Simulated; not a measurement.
## LaAs (Fm-3m): heat capacity C_V against temperature, fitted and tested on a withheld row

System: LaAs (Fm-3m), 1 La and 1 As in the cell. Cell as run: a = 4.321, b = 4.321, c = 4.321 Å, angles 60.0, 60.0, 60.0°, 2 atoms. From the study “LaAs (Fm-3m): phonons and vibrational spectra”.

Method: DFT PBEsol, scalar-relativistic, plane waves, PAW; PAW set soft_1. Settings shared by all rows: cutoff 420 eV, 12×12×12 k-mesh, 4×4×4 q-mesh, Methfessel-Paxton occupations, smearing width 0.2 eV, PAW set soft 1. The program's warnings: eigensolver not converged. Spin-orbit coupling is left out, which can matter for the heavy elements here. A phonon run warned that its eigensolver left some bands unconverged in a pass. These are harmonic frequencies at zero temperature: anharmonic shifts, linewidths and thermal expansion are left out.

Harmonic thermodynamic functions per atom, from the density of states. Interpolated from a 4×4×4 q mesh.

The table, with one value held back:

| temperature (K) | heat capacity C_V (J/mol-atom/K) |
| --- | --- |
| 0 | 0.00 |
| 50 | 10.09 |
| 100 | 19.14 |
| 200 | 23.27 |
| 300 | 24.18 |
| 400 | 24.51 |
| 500 | ? |
| 600 | 24.75 |
| 700 | 24.80 |
| 800 | 24.83 |
| 900 | 24.86 |
| 1000 | 24.87 |

**Question.** What heat capacity C_V should the row at temperature = 500 K hold? Fit a suitable law to the other rows.

**Law.** At high temperature the harmonic heat capacity approaches 3R as C_V = 3R (1 − Θ²/20T² + b/T⁴), a parabola in 1/T², with Θ the second-moment Debye temperature. Only rows above 0.85 × 3R are used. In symbols, C_V = c0 + c1 w + c2 w², w = 10⁴/T², with heat capacity C_V in J/mol-atom/K.

**Fit.** Least squares on 8 rows gives c0 = 24.942, c1 = -6.9886 and c2 = 1.2018.

| temperature (K) | w | computed | fit | computed − fit |
| --- | --- | --- | --- | --- |
| 200 | 0.25 | 23.27 | 23.270 | 0.000 |
| 300 | 0.11111 | 24.18 | 24.180 | 0.000 |
| 400 | 0.0625 | 24.51 | 24.510 | 0.000 |
| 600 | 0.027778 | 24.75 | 24.749 | 0.001 |
| 700 | 0.020408 | 24.80 | 24.800 | 0.000 |
| 800 | 0.015625 | 24.83 | 24.833 | -0.003 |
| 900 | 0.012346 | 24.86 | 24.856 | 0.004 |
| 1000 | 0.01 | 24.87 | 24.872 | -0.002 |

The intercept, 24.94, stands against 3R = 24.94 J/(mol K). From the linear term, Θ = √(−20 × 10⁴ c1 / c0) = 237 K.

**Prediction.** At temperature = 500 K, w = 0.04, so the law predicts 24.664 J/mol-atom/K. The computed value is 24.66 J/mol-atom/K, within one unit of its last digit of the prediction. The row lies between fitted rows, so this is an interpolation. The miss is of the size of the rounding of the printed values.

Cost of the run (DFPT phonons, PBEsol, LaAs, 2 atoms, k-mesh 12×12×12, cutoff 420 eV, q-mesh 4×4×4): 6.9 min of wall time on 4 threads of Arm Neoverse V1, shared host.

[Hosts, paths, dates, database ids (printed as entryN), source tags and the programs' standing remarks are cut or masked in the printed files.]
